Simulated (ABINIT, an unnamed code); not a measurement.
NaH (Fm-3m), treated twice.

```xyz
2
Lattice="0.0000 2.3864 2.3864 2.3864 0.0000 2.3864 2.3864 2.3864 0.0000" Properties=species:S:1:pos:R:3 pbc="T T T"
Na    0.0000    0.0000    0.0000
H     2.3864    2.3864    2.3864
```

The cell and positions are those that the Materials Project relaxed with its own functionals (PBE, PBE+U or r2SCAN), kept fixed.

The first (ABINIT, G0W0 on PBE, norm-conserving files, 4×4×4 mesh, 38 bands, screening to 141.5 eV, Godby-Needs plasmon pole) moved the gap on the mesh from 3.83 eV to 6.00 eV.

What gap does the second give (ABINIT, G0W0 on PBE, norm-conserving files, 4×4×4 mesh, 38 bands, screening to 141.5 eV, contour deformation)?

5.96 eV, that is −0.04 eV from the first. These two treatments agree here; that need not hold for other pole counts or grids.

In the G0W0 run levels were corrected at 3 k points alone, so a gap called «on the mesh» is the least over those, and an edge elsewhere would be missed.

The 4×4×4 mesh is coarse for this cell, which bears on the long-range parts of exchange and screening.

Measured cost of this study's runs, whether or not they are used above (ABINIT, PBE, NaH, 2 atoms, cutoff 38 Ha), all on 1 thread of Arm Neoverse V2, shared host:

| run | k-mesh | bands | screening cutoff | frequencies | wall time |
| --- | --- | --- | --- | --- | --- |
| SCF | 8×8×8 | – | – | – | 11 s |
| states at fixed density | 4×4×4 | 94 | – | – | 22 s |
| screening | 4×4×4 | 38 | 5.2 Ha | plasmon pole | 5.7 s |
| G0W0 self-energy | 4×4×4 | 38 | 5.2 Ha | plasmon pole | 5.8 s |
| screening | 4×4×4 | 38 | 5.2 Ha | – | 8.4 s |
| G0W0 self-energy | 4×4×4 | 38 | 5.2 Ha | contour deformation | 4.4 s |

Each time is that of one step. Some steps read the files of earlier runs, which need not all be listed here.

[Paths, hosts, dates, memory and timing lines, banners, echoed tables and standing remarks are left out of the program output.]

[Logs are printed without paths, hosts, clocks, repeated set-up lines and the standing remarks that a program may print on its own settings, such as how far it seeks lower states.]

[Runs of the session that timed out or met a known fault of the program may be left out.]

[Hosts, paths, dates, database ids (printed as entryN), source tags and the programs' standing remarks are cut or masked in the printed files.]

[G0W0 gaps are taken among the corrected bands and points alone; a level outside them can change the order at an edge.]

[Where the unnamed code stands beside ABINIT at settings called matched, ABINIT's density can come from a denser mesh and the files from another edition; pairs whose starting gaps differed by over 0.03 eV were left out, so agreement reads better than it is.]
